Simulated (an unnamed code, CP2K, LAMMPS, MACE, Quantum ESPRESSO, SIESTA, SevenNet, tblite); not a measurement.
## Codes compared on Li+ PF6- in diethyl carbonate and 1,3-dioxolane at 300 K (100 atoms)

How near do other programs and methods come to a plane-wave reference for Li+ PF6- in diethyl carbonate and 1,3-dioxolane at 300 K (100 atoms)? A plane-wave run serves as the reference.

Program: the unnamed code. Level of theory: Kohn-Sham DFT, PBE, PAW, plane waves. Results are calculated unless marked as measured.

## Step 1: Set-up

The cell holds 100 atoms: 21 C, 13 O, 42 H, 3 P, 18 F and 3 Li. Cell: a = 10.579 Å, b = 10.579 Å, c = 10.579 Å, α = 90.0°, β = 90.0°, γ = 90.0°. 3 diethyl carbonate, 2 1,3-dioxolane, 3 Li+, 3 PF6- placed at random, at 1.34 g/cm³; overlaps pushed apart, then 10 ps at 550 K with stiff harmonic cages for PF6 and BF4 with UFF radii; Joung-Cheatham ions (J. Phys. Chem. B 112, 9020 (2008)); MMFF94 bonds, angles, torsions, charges and radii (Halgren, J. Comput. Chem. 17, 490 (1996)) in harmonic and 12-6 forms; charges of ions scaled by 0.8. Snapshot after 30 ps at 300 K and fixed volume.

## Step 2: Reference: unnamed code, plane waves

The PAW files are the set soft_2.

The input, input.yaml:

```yaml
crystal:
  lattice:
    - [10.57902, 0.0, 0.0]
    - [0.0, 10.57902, 0.0]
    - [0.0, 0.0, 10.57902]
  atoms:
    - { symbol: C, position: [0.10581, 0.93968, 0.11612] }
    - { symbol: C, position: [0.11143, 0.03579, 0.01272] }
    - { symbol: O, position: [0.19625, 0.98735, 0.9196] }
    - { symbol: C, position: [0.21722, 0.07381, 0.83156] }
    [... 90 atom lines left out ...]
    - { symbol: F, position: [0.79446, 0.29608, 0.25596] }
    - { symbol: F, position: [0.94932, 0.41948, 0.16074] }
    - { symbol: F, position: [0.00023, 0.22576, 0.23507] }
    - { symbol: Li, position: [0.45762, 0.87041, 0.74658] }
    - { symbol: Li, position: [0.67424, 0.1343, 0.24939] }
    - { symbol: Li, position: [0.07172, 0.32263, 0.86448] }
kpoints:
  mp_grid: { grid: [1, 1, 1] }
hamiltonian:
  xc: pbe
scf:
  occupations: { method: fermi_dirac, width: 0.05 }
output:
  forces: true
  eigenvalues: true
  populations: true
  stress: true
```

Run with:

```sh
$ dft run input.yaml --threads 4 --pin off --max-ram 8192MiB --backend cpu --events-out ev --progress --plain --runs-dir out
```

Numbers of over 12 decimals in the logs are rounded to 6 here.

The log of the run:

```text
[...]
Pseudopotentials: kind: paw
Pseudopotential: C, paw, valence charge 4, recommended cutoff 420 eV (normal), C.paw
Pseudopotential: O, paw, valence charge 6, recommended cutoff 420 eV (normal), O.paw
Pseudopotential: H, paw, valence charge 1, recommended cutoff 420 eV (normal), H.paw
Pseudopotential: P, paw, valence charge 5, recommended cutoff 420 eV (normal), P.paw
Pseudopotential: F, paw, valence charge 7, recommended cutoff 420 eV (normal), F.paw
Pseudopotential: Li, paw, valence charge 3, recommended cutoff 420 eV (normal), Li.paw
[... 5 lines on functional and potentials left out ...]
Crystal: 100 atoms, lattice volume = 1183.958 Å³
Basis set: ecut = 420 eV, 23031 PW (Γ), exchange–correlation on 144×144×144 points (8 copies of the dense FFT grid, shifted against one another)
Bands: 277, of which v1, the nominal top of the filled ones, is band 177 counted from 1 (176 counted from 0)
Symmetry: 1 space group operations
Space group: P1 (ITA 1), of the structure as read, at distance tolerance 1.1e-4 Å
k-points: 1
[... 13 lines on functional and potentials left out ...]
Initial density: superposition of atomic densities (neutral atoms: chi_scale 0, normalization atom), corrected by the library's trained network
Initial wavefunctions: pseudopotential atomic-orbital guess
[...]
SCF iter   1: F=—  HF=-30755.645378 eV  |F-HF|=—  |Δ(HF+E_count)|=         —  Δρ=5.36e-3  dr2=4.46e-1  ethr=1.77e-3  ⟨swp⟩=6.0  Hψ=1357  notcnv=0  defer=67
preconditioner: auto → Resta (q_TF=auto, 2.231 Å⁻¹)  ε∞=2.3  [insulator: Δε(μ)=5.533 eV  Ē_g=17.294 eV  σ=0.050 eV  W_gap=1.00  n_scr=250 (ndim 8)  ℏωp=20.0 eV  f_vac=0.322  D(μ)=0.00/eV (n_scr^D=0)  ε∞_Penn≈2.3]
[...]
SCF iter   9: F=—  HF=-30755.510850 eV  |F-HF|=—  |Δ(HF+E_count)|=   2.20e-7  Δρ=5.03e-6  dr2=2.63e-7  ethr=4.58e-10  ⟨swp⟩=3.0  Hψ=347  notcnv=0  defer=96
SCF iter  10: F=-30755.510850 eV  HF=-30755.510850 eV  |F-HF|=2.81e-8  |Δ(HF+E_count)|=   4.77e-8  Δρ=1.99e-6  dr2=4.48e-8  ethr=2.82e-11  ⟨swp⟩=18.0  Hψ=1943  notcnv=0
SCF 1 converged in 10 iterations: F = -30755.510850 eV  dr2 = 4.48e-8
[...]
SCF converged after 10 iterations
Free energy (F): -30755.510850 eV
Harris-Foulkes:  -30755.510850 eV  (|F-HF|=2.81e-8)
Internal energy: -30755.510850 eV  (E = F + TS)
E sigma→0 (E₀):  -30755.510850 eV
Fermi energy:    1.405955 eV
--- Per-component energies (eV) ---
[...]
Σ components = -30755.510850   (vs F -30755.510850, Δ=0.00e0)
--- Forces (eV/Å), atoms counted from 1 ---
  atom   1  C     -0.13300420     0.46478373     0.00196991
  atom   2  C     -0.84951945     0.65448667     0.41522962
  atom   3  O      1.21901168     0.09983337    -1.59525711
  atom   4  C      0.73738350     0.69207057    -1.31368131
[...]
atom 100  Li    -0.06507920     0.09799714     0.25668193
  max |Σ_I F_I| component: 1.00e-4 eV/Å
--- Stress (GPa, compression-positive) ---
        2.327125       0.827219      -0.868402
        0.827220       4.809167       0.262715
       -0.868404       0.262717       1.331247
  P = ⅓ Tr σ = 2.8225 GPa (28.225 kbar)
--- Band table (eV) ---
  k-point 0: bands = ["-45.4567", "-45.0749", "-44.3321", "-26.6934", [... 261 levels ...], "10.8880", "10.9003", "10.9717", "10.9782", "11.0715", "11.1281", "11.1390", "11.2071", "11.2905", "11.3690", "11.4130", "11.4384"]
--- Löwdin populations: 100 sites ---
  site symbol       q [e]
     0      C      4.4636
     1      C      4.0283
     2      O      6.2315
[...]
99     Li      2.2069
  spilling = 0.012054 (of n_electrons = 354.000000)
```

It took 13 s on 4 threads of Arm Neoverse V2, shared host; peak memory 1.3 GiB.

In the SCF lines HF is the Harris–Foulkes energy and dr2 the Hartree energy of the density residual, in eV; the loop may stop once dr2 is under the threshold and the program's other checks hold. Hψ counts applications of the Hamiltonian.

Read from the output:

| Quantity | Value |
| --- | --- |
| free energy | -30755.5109 eV |
| free energy per atom | -307.5551 eV/atom |
| SCF cycles | 10 |
| pressure | 2.823 GPa |
| r.m.s. force component | 0.9538 eV/Å |
| longest force | 3.206 eV/Å |
| Fermi energy | 1.406 eV |
| gap (highest filled to lowest empty level) | 4.973 eV |
| spilling of the projection | 0.01205 |

Length of the force by element:

```
element  coordination  atoms  mean length of the force (eV/Å)  spread  least   most
      C           all     21                             2.25   0.762  0.483   3.21
      F           all     18                             1.19   0.670  0.435   2.76
      H           all     42                            0.986   0.514  0.278   2.49
     Li           all      3                            0.461   0.130  0.282  0.590
      O           all     13                             1.90   0.740  0.746   3.01
      P           all      3                             2.09   0.767   1.06   2.90
```

Löwdin charges by element (they lack the spilled electrons, 0.043 e an atom on average):

```
element  coordination  atoms  mean charge (e)  spread   least    most
      C           all     21          -0.0421   0.370  -0.478   0.721
      F           all     18           -0.473  0.0148  -0.500  -0.437
      H           all     42            0.199  0.0185   0.154   0.241
     Li           all      3            0.788  0.0034   0.786   0.793
      O           all     13           -0.339   0.089  -0.511  -0.232
      P           all      3             2.45  0.0112    2.44    2.46
```

The levels nearest the highest filled one (over half full), pooled over k-points and spins:

```
level less the highest filled one (eV)  occupation
                                -0.925           2
                                 -0.89           2
                                -0.730           2
                                 -0.65           2
                                -0.518           2
                                     0           2
                                  4.97           0
                                  5.16           0
                                  5.39           0
                                  5.54           0
                                  6.00           0
                                  6.03           0
```

The run ends at a pressure of 2.82 GPa, with forces up to 3.2 eV/Å.

## Step 3: What was run beside it

The programs:
- CP2K 2026.2: Gaussian basis with GTH pseudopotentials and a plane-wave density; labels give functional, basis (MOLOPT sets; SR short-range, UZH the newer set with its own potentials), grid cutoff/relative cutoff and solver (OT: orbital transformation; TRS4, TC2, SIGN: linear-scaling purification with its sparsity filter), or its built-in tight binding.
- MACE: machine-learned potential, published weights.
- Quantum ESPRESSO 7.5: plane waves; labels (QE) give functional, pseudopotential set and cutoffs of waves/density.
- SIESTA 5.4.2: numerical atomic orbitals, whose automatically made sets are far from complete, with PseudoDojo norm-conserving potentials that we converted to its format (checked against plane waves on the same files for H, C, O, Si, Ge and Ca alone); labels give functional, basis size, energy shift and mesh cutoff.
- SevenNet: machine-learned potential, published weights.
- tblite 0.8.0: extended tight binding, driven from Python.

All use the same cell and atoms; the electronic-structure runs use the same k-mesh, and an electronic temperature of 580 K (0.05 eV) where levels are smeared.

Differences are against the plane-wave reference, forces as r.m.s. over components; share is that over the reference's r.m.s. force, slope the least-squares factor from reference forces to these. Total energies of different programs have different zeros and aren't compared.

```
                                                  run  Δ force, r.m.s. (meV/Å)  share (%)  slope  Δ pressure (GPa)  Δ gap (eV)  cores  CPU time  memory (GiB)
                                            reference                        -          -      -                 -           -      4      46 s           1.3
        CP2K BLYP, DZVP-MOLOPT-SR, 800/50 Ry, OT DIIS                      292       30.6  1.099              1.72      0.0711      2         -             -
      CP2K PBE+D3, DZVP-MOLOPT-SR, 800/50 Ry, OT DIIS                      139       14.6  1.062             0.236     -0.0207      2         -             -
CP2K PBE, DZVP-MOLOPT-SR, 280/50 Ry, OT DIIS (coarse)                      166       17.4  1.058             0.958     -0.0187      2         -             -
CP2K PBE, DZVP-MOLOPT-SR, 560/50 Ry, OT DIIS (coarse)                      143       15.0  1.059             0.811     -0.0213      4         -             -
CP2K PBE, DZVP-MOLOPT-SR, 800/30 Ry, OT DIIS (coarse)                      132       13.8  1.059             0.850     -0.0224      2         -             -
         CP2K PBE, DZVP-MOLOPT-SR, 800/50 Ry, OT DIIS                      132       13.8  1.059             0.802     -0.0206      2         -             -
                         MACE MP-0b3 medium potential                      191       20.0  0.958           -0.0818           -      1         -             -
                          MACE MPA-0 medium potential                      172       18.1  0.954             0.338           -      1         -             -
                          QE PBE, gbrv-1.5, 40/200 Ry                     86.9       9.11  1.030             0.478      0.0079      2         -             -
             QE PBE, sssp-1.3.0-efficiency, 60/480 Ry                     72.9       7.65  1.023             0.375     -0.0044      4         -             -
       QE PBE, sssp-1.3.0-efficiency, 60/480 Ry, paro                     73.0       7.66  1.023             0.377     -0.0043      4         -             -
         SIESTA PBE, DZP, shift 0.005 Ry, mesh 500 Ry                      692       72.6  1.228              4.92      -0.269      2         -             -
          SIESTA PBE, DZP, shift 0.01 Ry, mesh 500 Ry                      609       63.8  1.207              3.88      -0.223      2         -             -
 SIESTA PBE, SZP, shift 0.01 Ry, mesh 500 Ry (coarse)                     1292        135  1.369              5.70      -0.311      2         -             -
                                 SevenNet 0 potential                      181       18.9  0.918            -0.356           -      1         -             -
                                      tblite GFN1-xTB                      286       30.0  0.910             -1.73           -      1         -             -
```

Rows marked coarse were listed beforehand as settings not expected to be converged; some can still land near the reference.

CPU time is summed over cores on a shared host, where runs went side by side, so it is rough.

Mean charges by element (e), by run and scheme:

```
                                            run     scheme      C      O      H      P      F     Li
                                      reference     Löwdin  -0.04  -0.34  +0.20  +2.45  -0.47  +0.79
  CP2K BLYP, DZVP-MOLOPT-SR, 800/50 Ry, OT DIIS   Mulliken  +0.01  -0.20  +0.07  +0.85  -0.28  +0.67
  CP2K BLYP, DZVP-MOLOPT-SR, 800/50 Ry, OT DIIS  Hirshfeld  +0.02  -0.12  +0.04  +0.55  -0.16  +0.24
CP2K PBE+D3, DZVP-MOLOPT-SR, 800/50 Ry, OT DIIS   Mulliken  -0.04  -0.18  +0.09  +0.77  -0.27  +0.69
CP2K PBE+D3, DZVP-MOLOPT-SR, 800/50 Ry, OT DIIS  Hirshfeld  +0.01  -0.11  +0.04  +0.51  -0.15  +0.24
   CP2K PBE, DZVP-MOLOPT-SR, 560/50 Ry, OT DIIS   Mulliken  -0.04  -0.18  +0.09  +0.77  -0.27  +0.69
   CP2K PBE, DZVP-MOLOPT-SR, 560/50 Ry, OT DIIS  Hirshfeld  +0.01  -0.11  +0.04  +0.51  -0.15  +0.24
   CP2K PBE, DZVP-MOLOPT-SR, 800/50 Ry, OT DIIS   Mulliken  -0.04  -0.18  +0.09  +0.77  -0.27  +0.69
   CP2K PBE, DZVP-MOLOPT-SR, 800/50 Ry, OT DIIS  Hirshfeld  +0.01  -0.11  +0.04  +0.51  -0.15  +0.24
   SIESTA PBE, DZP, shift 0.005 Ry, mesh 500 Ry  Hirshfeld  +0.03  -0.09  +0.03  +0.46  -0.14  +0.15
    SIESTA PBE, DZP, shift 0.01 Ry, mesh 500 Ry  Hirshfeld  +0.04  -0.08  +0.03  +0.41  -0.13  +0.11
                                tblite GFN1-xTB   Mulliken  +0.21  -0.43  +0.05  +0.55  -0.22  +0.49
```

The reference's Löwdin charges lack the electrons that the projection spills, 0.043 e an atom on average.

Within one program, basis, potentials and functional, energies share a zero. Each run against its twin at the usual cutoff or grid and solver:

```
                                           run                                twin  Δ energy (meV/atom)  Δ force, r.m.s. (meV/Å)
  CP2K PBE, DZVP-MOLOPT-SR, 280/50 Ry, OT DIIS  DZVP-MOLOPT-SR, 800/50 Ry, OT DIIS                -5.85                      116
  CP2K PBE, DZVP-MOLOPT-SR, 560/50 Ry, OT DIIS  DZVP-MOLOPT-SR, 800/50 Ry, OT DIIS               -0.196                     70.1
  CP2K PBE, DZVP-MOLOPT-SR, 800/30 Ry, OT DIIS  DZVP-MOLOPT-SR, 800/50 Ry, OT DIIS               -0.552                     5.61
QE PBE, sssp-1.3.0-efficiency, 60/480 Ry, paro    sssp-1.3.0-efficiency, 60/480 Ry                    0                    0.205
```

## Step 4: Outcome

* reference r.m.s. force component: 0.954 eV/Å
* nearest in forces: QE PBE, sssp-1.3.0-efficiency, 60/480 Ry, 7.6 %
* farthest in forces: SIESTA PBE, SZP, shift 0.01 Ry, mesh 500 Ry (coarse), 135 %

PBE on plane waves or a grid with other potentials, cutoffs or grids, coarse settings apart, differs from the reference by 7.6 % (QE PBE, sssp-1.3.0-efficiency, 60/480 Ry) to 9.1 % (QE PBE, gbrv-1.5, 40/200 Ry) of the r.m.s. force; potentials, valence shells or grid differ, and the table alone doesn't part them (QE's 40 Ry are 544 eV, against the reference's 420 eV). The PBE runs in local orbitals, coarse settings apart, differ by 14 % (CP2K PBE, DZVP-MOLOPT-SR, 800/50 Ry, OT DIIS) to 73 % (SIESTA PBE, DZP, shift 0.005 Ry, mesh 500 Ry); basis, grid and potentials can all enter. Tight binding differs by 30 % (tblite GFN1-xTB); it is another model, with fitted parameters of its own, and the xTB methods hold dispersion. Machine-learned potentials differ by 18 % (MACE MPA-0 medium potential) to 20 % (MACE MP-0b3 medium potential); they were trained on other programs' data. Rows with another functional or a dispersion term differ by 15 % (CP2K PBE+D3, DZVP-MOLOPT-SR, 800/50 Ry, OT DIIS) to 31 % (CP2K BLYP, DZVP-MOLOPT-SR, 800/50 Ry, OT DIIS), which mixes the change of model with differences of basis and potentials. Runs with settings chosen to be coarse differ by 14 % (CP2K PBE, DZVP-MOLOPT-SR, 800/30 Ry, OT DIIS) to 135 % (SIESTA PBE, SZP, shift 0.01 Ry, mesh 500 Ry), their programs' other errors included. The tblite GFN1-xTB pressure misses by -1.7 GPa. At the same functional, gaps differ from the reference's 4.97 eV by between -0.31 and +0.01 eV. In pressure, SIESTA PBE, SZP, shift 0.01 Ry, mesh 500 Ry misses by +5.7 GPa, at the same functional. Charges hang on model, scheme and program or settings: among these rows the mean for P runs from +0.41 to +2.45 e. In the reference: filled and empty levels are parted by 4.97 eV (at Γ alone); a semilocal functional tends to put such gaps too low. In a disordered cell it changes from sample to sample and from frame to frame. In the reference: mean Löwdin charges: C -0.04, F -0.47, H +0.20, Li +0.79, O -0.34, P +2.45 e (they miss 1.2 % of the electrons, so they add up to more than the cell's charge). Periodic xTB results under one method name differ between programs and library versions. Machine-learned potentials mimic data converged in k, so the reference's own k-point error enters their differences. The network of contacts between molecules at the start is that of the classical potential that made the cell, and needn't be the one that DFT or experiment would give. The reference's stress is far from hydrostatic: its diagonal is 2.3, 4.8, 1.3 GPa, compression counted positive. The reference's PBE has no dispersion term, which matters for the binding between molecules or layers. The density was typed from a rule of thumb and may lie off the real one at this temperature. The electronic-structure runs sample only Γ, in a cell whose shortest periodic width is 11 Å.

[Also dropped from logs without a mark: logging warnings of Python, and SIESTA's first energy breakdown and zero terms.]

[Logs are printed without paths, hosts, clocks, repeated set-up lines and the standing remarks that a program may print on its own settings, such as how far it seeks lower states.]

[Hosts, paths, dates, database ids (printed as entryN), source tags and the programs' standing remarks are cut or masked in the printed files.]

[The MMFF94 radii named for the starting cell were scaled by 0.96; in molecules described by MMFF94, hydrogen bound to N, O or S took a small fixed 12-6 site in their place.]
